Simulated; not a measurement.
# Bands by layer and vacuum level of bilayer T-GeI2, part 3 of 3

Wanted: the bands by layer, the work function or ionisation potential, and valence spectra of bilayer T-GeI2.

DFT, PBEsol, plane-wave PAW, default files, scalar-relativistic (the session's first sound run).

So far, gap on the k-mesh (eV): step 3 (relaxation) 1.95; step 4 (bands by layer) 1.95.

## (5) With spin–orbit coupling

This step: DFT, PBEsol, plane-wave PAW, default files, with spin-orbit coupling.

Spin–orbit coupling splits and shifts levels of heavy atoms, so the bands are solved again with spinors.

Contents of input.yaml:

```yaml
crystal:
  lattice:
    - [4.1300000002, 0.0, 0.0]
    - [-2.0650000001, 3.5766849178, 0.0]
    - [0.0, 0.0, 25.185]
  atoms:
    - { symbol: I, position: [0.3333333333, 0.6666666667, 0.7004005678] }
    - { symbol: Ge, position: [0.0, 0.0, 0.6310210216] }
    - { symbol: I, position: [0.6666666667, 0.3333333333, 0.5616307522] }
    - { symbol: I, position: [0.3333333333, 0.6666666667, 0.4383692478] }
    - { symbol: Ge, position: [0.0, 0.0, 0.3689789784] }
    - { symbol: I, position: [0.6666666667, 0.3333333333, 0.2995994322] }
kpoints:
  mp_grid: { grid: [6, 6, 1] }
  band_path:
    path:
      - [0.3333333333333, 0.3333333333333, 0.0]
      - [0.0, 0.0, 0.0]
      - [0.5, 0.0, 0.0]
      - [0.3333333333333, 0.3333333333333, 0.0]
    npoints: 20
scf:
  occupations: { method: fermi_dirac, width: 0.02 }
  n_extra_bands: 24
hamiltonian:
  xc: pbesol
  pseudopotentials: { kind: paw_fr }
output:
  forces: true
  write_potential: true
  volumetric_format: []
  fatbands: true
magnetization:
  noncollinear: true
  spin_orbit: true
```

Run with:

```sh
$ dft run input.yaml --threads 4 --pin off --max-ram 12288MiB --backend cpu --events-out ev --progress --plain --runs-dir out
```

Numbers of over 12 decimals in the logs are rounded to 6 here.

The program printed:

```text
[...]
non-collinear run that drives no moment, with spin-orbit: no starting moment large enough to seed its density (crystal.atoms[].spin), no starting occupations that ask for one, no magnetisation constraint and no magnetic field, so the semilocal B_xc is pinned to zero
Crystal: 6 atoms, lattice volume = 372.025 Å³
Basis set: ecut = 420 eV, 7189 PW (Γ), exchange–correlation on 60×60×360 points (8 copies of the dense FFT grid, shifted against one another)
Bands: 120, of which v1, the nominal top of the filled ones, is band 96 counted from 1 (95 counted from 0)
Symmetry: 12 space group operations + 12 with time reversal
[...]
k-points: 7 of 36
Projection manifold: j_resolved (fully-relativistic pseudo-atomic orbitals)
[...]
SCF iter   1: F=—  HF=-38250.234439 eV  |F-HF|=—  |Δ(HF+E_count)|=         —  Δρ=8.28e-3  dr2=3.29e-1  dr2_m=0.00e0 (ungated)  ethr=3.64e-4  |M|=0.00e0 ∫|m|=0.00e0 μB  |m|>n=0.0e0 m-floor=0.0e0 τ_xc=0.0e0  β_m=0.30  ⟨swp⟩=3.7  Hψ=2848  notcnv=0
[...]
spin=Noncollinear: Resta preconditioning applied to the charge; magnetization (m_x, m_y, m_z) channels mix plain (no charge-response kernel on spin).
SCF iter   2: F=—  HF=-38250.184714 eV  |F-HF|=—  |Δ(HF+E_count)|=   4.97e-2  Δρ=5.74e-3  dr2=1.31e-1  dr2_m=0.00e0 (ungated)  ethr=3.42e-4  |M|=0.00e0 ∫|m|=0.00e0 μB  |m|>n=0.0e0 m-floor=0.0e0 τ_xc=0.0e0  β_m=0.56  ⟨swp⟩=2.7  Hψ=516  notcnv=0
[...]
SCF iter   9: F=-38250.163883 eV  HF=-38250.163883 eV  |F-HF|=7.36e-9  |Δ(HF+E_count)|=   7.21e-8  Δρ=1.24e-6  dr2=7.60e-9  dr2_m=0.00e0 (ungated)  ethr=1.04e-10  |M|=0.00e0 ∫|m|=0.00e0 μB  |m|>n=0.0e0 m-floor=0.0e0 τ_xc=0.0e0  ⟨swp⟩=17.7  Hψ=3498  notcnv=0
SCF 1 converged in 9 iterations: F = -38250.163883 eV  dr2 = 7.60e-9
[...]
SCF converged after 9 iterations
Magnetization: |M| = 0.0000 μB,  M = (+0.0000, +0.0000, +0.0000) μB
Absolute magnetization: 0.0000 μB (∫|m|)
  site 0: m = (+0.0000, +0.0000, +0.0000) μB, |m| = 0.0000 μB  (R = 1.22 Å)
  site 1: m = (+0.0000, +0.0000, +0.0000) μB, |m| = 0.0000 μB  (R = 1.22 Å)
  site 2: m = (+0.0000, +0.0000, +0.0000) μB, |m| = 0.0000 μB  (R = 1.22 Å)
  site 3: m = (+0.0000, +0.0000, +0.0000) μB, |m| = 0.0000 μB  (R = 1.22 Å)
  site 4: m = (+0.0000, +0.0000, +0.0000) μB, |m| = 0.0000 μB  (R = 1.22 Å)
  site 5: m = (+0.0000, +0.0000, +0.0000) μB, |m| = 0.0000 μB  (R = 1.22 Å)
Free energy (F): -38250.163883 eV
[...]
Internal energy: -38250.163883 eV  (E = F + TS)
E sigma→0 (E₀):  -38250.163883 eV
Fermi energy:    1.981853 eV
[...]
--- Forces (eV/Å), atoms counted from 1 ---
  atom   1  I      0.00000000    -0.00000000     0.07717600
  atom   2  Ge     0.00000000     0.00000000     0.03279447
  atom   3  I      0.00000000     0.00000000     0.01945453
  atom   4  I      0.00000000    -0.00000000    -0.01945453
  atom   5  Ge    -0.00000000    -0.00000000    -0.03279447
  atom   6  I     -0.00000000     0.00000000    -0.07717600
  max |Σ_I F_I| component: 7.95e-18 eV/Å
--- Band table (eV; the first three rows and the last of 7) ---
  k-point 0: bands = [... 92 lower, 0.3301, 0.3301, 0.9969, 0.9969, 2.8753, 2.8753, 3.0217, 3.0217, ... 20 higher]
  k-point 1: bands = [... 92 lower, 0.8355, 0.8355, 1.0523, 1.0523, 3.2377, 3.2377, 3.5337, 3.5337, ... 20 higher]
  k-point 2: bands = [... 92 lower, 0.1854, 0.1854, 0.5001, 0.5001, 3.5180, 3.5180, 3.8448, 3.8448, ... 20 higher]
  k-point 6: bands = [... 92 lower, 0.1756, 0.1756, 0.6784, 0.6784, 4.0229, 4.0229, 4.0426, 4.0426, ... 20 higher]
```

Run time: 7.3 min. Hardware: 4 threads of Arm Neoverse V1, shared host; peak memory 3.9 GiB.

This step gave:

```
free energy                                                         : -38250.1639 eV
Fermi energy                                                        : 1.982 eV
gap on the k-mesh                                                   : 1.823 eV
gap on the path                                                     : 1.815 eV
least direct gap on the path                                        : 1.878 eV
valence top on path                                                 : 0.0085 eV
ionisation potential, upper face                                    : 5.453 eV
upper vacuum level less the lowest empty level (Kohn–Sham affinity) : 3.630 eV
ionisation potential, lower face                                    : 5.453 eV
```

The electronic bands at the labelled points (eV, zero at the valence-band maximum; v1 is the highest filled band, c1 the lowest empty one):

```tsv
point	v4	v3	v2	v1	c1	c2	c3	c4
K	-0.88	-0.88	-0.37	-0.37	2.97	2.97	2.99	2.99
halfway	-0.28	-0.28	-0.23	-0.23	2.63	2.63	2.76	2.76
Γ	-0.72	-0.72	-0.06	-0.06	1.82	1.82	1.97	1.97
halfway	-0.58	-0.58	-0.21	-0.21	2.34	2.34	2.71	2.71
M	-1.23	-1.23	-0.77	-0.77	2.42	2.42	2.78	2.78
halfway	-0.69	-0.69	-0.64	-0.64	2.92	2.92	3.05	3.05
K	-0.88	-0.88	-0.37	-0.37	2.97	2.97	2.99	2.99
```

Side by side:

```tsv
quantity	this run	base run	difference
ionisation potential, upper face (eV)	5.4526	5.5554	-0.103
upper vacuum level less the lowest empty level (Kohn–Sham affinity) (eV)	3.6296	3.6089	0.0207
gap on the k-mesh (eV)	1.8230	1.9465	-0.124
```

One result that differs is the gap on the k-mesh, 1.82 eV against 1.95 eV.

## (6) Other settings: scf.lower_state_search = "standard"

This step: DFT, PBEsol, plane-wave PAW, default files, scalar-relativistic; changed: scf.lower_state_search = "standard".

Some settings are changed to see whether the read-outs move.

Changes to input.yaml since step 5:

```diff
@@ -14,15 +14,9 @@
   mp_grid: { grid: [6, 6, 1] }
-  band_path:
-    path:
-      - [0.3333333333333, 0.3333333333333, 0.0]
-      - [0.0, 0.0, 0.0]
-      - [0.5, 0.0, 0.0]
-      - [0.3333333333333, 0.3333333333333, 0.0]
-    npoints: 20
 scf:
   occupations: { method: fermi_dirac, width: 0.02 }
-  n_extra_bands: 24
+  n_extra_bands: 12
+  lower_state_search: standard
 hamiltonian:
   xc: pbesol
-  pseudopotentials: { kind: paw_fr }
+  pseudopotentials: { kind: paw }
 output:
@@ -31,5 +25,6 @@
   volumetric_format: []
-  fatbands: true
-magnetization:
-  noncollinear: true
-  spin_orbit: true
+  dos:
+    projected: true
+    de: 0.05
+    e_range: [-30, 12]
+    method: { smearing: { sigma: 0.12, scheme: gaussian } }
```

The program printed:

```text
[...]
Crystal: 6 atoms, lattice volume = 372.025 Å³
Basis set: ecut = 420 eV, 7189 PW (Γ), exchange–correlation on 60×60×360 points (8 copies of the dense FFT grid, shifted against one another)
Bands: 60, of which v1, the nominal top of the filled ones, is band 48 counted from 1 (47 counted from 0)
Symmetry: 12 space group operations
[...]
k-points: 7 of 36
[...]
SCF iter   1: F=—  HF=-38238.080202 eV  |F-HF|=—  |Δ(HF+E_count)|=         —  Δρ=1.28e-3  dr2=1.42e-2  ethr=1.77e-3  ⟨swp⟩=11.1  Hψ=1987  notcnv=0
[...]
SCF iter   8: F=-38238.075798 eV  HF=-38238.075798 eV  |F-HF|=3.84e-8  |Δ(HF+E_count)|=   7.92e-7  Δρ=3.21e-6  dr2=7.16e-8  ethr=1.04e-10  ⟨swp⟩=18.4  Hψ=3557  notcnv=0
SCF 1 converged in 8 iterations: F = -38238.075798 eV  dr2 = 7.16e-8
[...]
SCF converged after 8 iterations
Free energy (F): -38238.075798 eV
[...]
Internal energy: -38238.075798 eV  (E = F + TS)
E sigma→0 (E₀):  -38238.075798 eV
Fermi energy:    1.947191 eV
[...]
--- Forces (eV/Å), atoms counted from 1 ---
  atom   1  I      0.00000000    -0.00000000     0.05986510
  atom   2  Ge     0.00000000     0.00000000     0.03226449
  atom   3  I      0.00000000     0.00000000     0.03690734
  atom   4  I      0.00000000    -0.00000000    -0.03690734
  atom   5  Ge    -0.00000000    -0.00000000    -0.03226449
  atom   6  I      0.00000000     0.00000000    -0.05986510
  max |Σ_I F_I| component: 1.39e-17 eV/Å
--- Band table (eV; the first three rows and the last of 7) ---
  k-point 0: bands = [... 44 lower, -0.0301, -0.0301, 0.0654, 0.8575, 2.9025, 3.0751, 3.4756, 3.4756, ... 8 higher]
  k-point 1: bands = [... 44 lower, -0.1215, 0.0424, 0.7487, 0.9560, 3.2476, 3.5694, 3.7997, 3.9590, ... 8 higher]
  k-point 2: bands = [... 44 lower, -0.3672, -0.1363, 0.0110, 0.3546, 3.5438, 3.8951, 4.1517, 4.2439, ... 8 higher]
  k-point 6: bands = [... 44 lower, -0.5447, -0.5447, 0.1370, 0.6304, 4.0215, 4.0215, 4.6760, 4.7449, ... 8 higher]
```

Wall time 3.5 s (4 threads); peak memory 0.87 GiB.

Numbers from this step:

```
free energy                                                         : -38238.0758 eV
Fermi energy                                                        : 1.947 eV
gap on the k-mesh                                                   : 1.947 eV
ionisation potential, upper face                                    : 5.555 eV
upper vacuum level less the lowest empty level (Kohn–Sham affinity) : 3.609 eV
ionisation potential, lower face                                    : 5.555 eV
```

Simulated valence spectra by photon energy, shown to 13 eV, since a deeper line would dwarf them at some energies; the 100 % can be that line's tail at the edge; this run's widths, added to any smearing of the DOS itself: Gaussian 0.2 eV, Lorentzian 0.2 eV plus 0.05 an eV of depth. Table of intensity by binding energy, zero at the valence-band maximum; values in % of the maximum within 13 eV:

```tsv
binding energy (eV)	21.2 eV	40.8 eV	1486.7 eV	2150 eV	5414.7 eV
-1.0	2.17	2.27	2.71	2.63	2.06
-0.5	4.40	4.55	5.33	5.25	4.17
0.0	25.8	26.9	31.7	31.8	25.8
0.5	49.4	51.3	58.8	59.0	47.7
1.0	71.7	71.5	74.3	74.4	58.6
1.5	99.6	95.9	99.6	99.6	77.7
2.0	94.3	96.0	92.5	91.8	70.8
2.5	65.5	63.4	66.1	65.1	49.5
3.0	62.3	58.1	64.5	63.4	48.1
3.5	51.7	46.5	54.2	53.1	40.1
4.0	37.6	33.9	39.8	38.8	29.1
4.5	19.7	17.6	21.6	21.0	15.8
5.0	5.61	5.44	7.21	6.98	5.43
5.5	2.85	3.20	4.86	4.70	3.85
6.0	2.19	3.00	5.28	5.17	4.47
6.5	2.74	4.80	9.57	9.57	8.68
7.0	6.21	12.6	26.5	26.9	24.9
7.5	9.28	19.9	41.6	42.2	38.9
8.0	6.10	13.1	27.2	27.5	25.1
8.5	1.90	4.07	8.91	8.87	8.13
9.0	0.963	2.20	5.38	5.27	4.91
9.5	0.636	1.72	4.81	4.70	4.50
10.0	0.473	1.70	5.45	5.38	5.32
10.5	0.375	2.07	7.50	7.53	7.71
11.0	0.309	3.23	12.9	13.2	13.9
11.5	-	7.18	30.4	31.6	34.0
12.0	-	18.0	78.4	82.1	89.1
12.5	-	16.9	73.5	76.8	83.1
```

Spectra as before, but with a recipe of its own (widths, and in some runs the light), which changes peak heights and what is resolved: Gaussian 0.2 eV, Lorentzian 0.2 eV plus 0.05 times the binding energy, linear light, analyser at 0°, emission 60° from the normal, Fermi edge at 20 K; some photon energies differ too.

The ionisation potential, upper vacuum level less the lowest empty level (Kohn–Sham affinity) and gap on the k-mesh move by 0.00 eV at most against the base run, and the converged energy is the same to the last digits.

## (7) Results

```json
{
 "ionisation potential": "5.56 eV",
 "electron affinity (Kohn–Sham)": "3.61 eV"
}
```

What this shows: The valence top of bilayer T-GeI2 lies 5.56 eV below the vacuum and the lowest empty level 3.61 eV without spin–orbit coupling (5.45 and 3.63 eV with it). The gap on the path is indirect, from a point between K and Γ to Γ; with spin–orbit coupling it is indirect, from a point between K and Γ to Γ, 1.81 eV. The scalar-relativistic gap is 0.17 eV wider than in the crystal as given, the usual direction, since the bands that disperse along the stacking narrow in few sheets; relaxation of the sheet may add to it. At 21.2 eV the valence spectrum has its highest listed peaks within 10.7 eV at 0.6 eV (I 5p), 1.5 eV (I 5p), 1.9 eV (I 5p), 3.2 eV (I 5p) and 4.1 eV (I 5p). At 1486.7 eV the valence spectrum has its highest listed peaks within 13 eV at 1.5 eV (I 5p), 1.9 eV (I 5p), 3.2 eV (I 5p), 7.8 eV (Ge 4s) and 12.2 eV (I 5s), and the deeper Ge 3d line at 24.3 eV is higher still (without the spin–orbit splitting that a measurement shows). The shell named is the one with most of the intensity, cross sections included, not always the one with most states there. In the main run, from 1486.7 eV towards hard X-rays the I 5s share grows by 19 points, as its cross section falls more slowly with photon energy than those of the shells it gains on. With spin-orbit coupling on, the ionisation potential moves from 5.56 to 5.45 eV. The in-plane lattice is the parent's, not this functional's own, and band edges are sensitive to such strain. Semilocal functionals put filled localised shells such as Ge 3d too near the top of the filled states. The affinity uses the Kohn–Sham gap, which is too small, so the true affinity is lower and the true ionisation potential usually higher.

[Logs are printed without paths, hosts, clocks, repeated set-up lines and the standing remarks that a program may print on its own settings, such as how far it seeks lower states.]

[Hosts, paths, dates, database ids (printed as entryN), source tags and the programs' standing remarks are cut or masked in the printed files.]

[Maps of the electrostatic potential energy from the program leave out the sawtooth potential of an applied field or a dipole correction, so their vacuum need not be flat; work functions include it.]
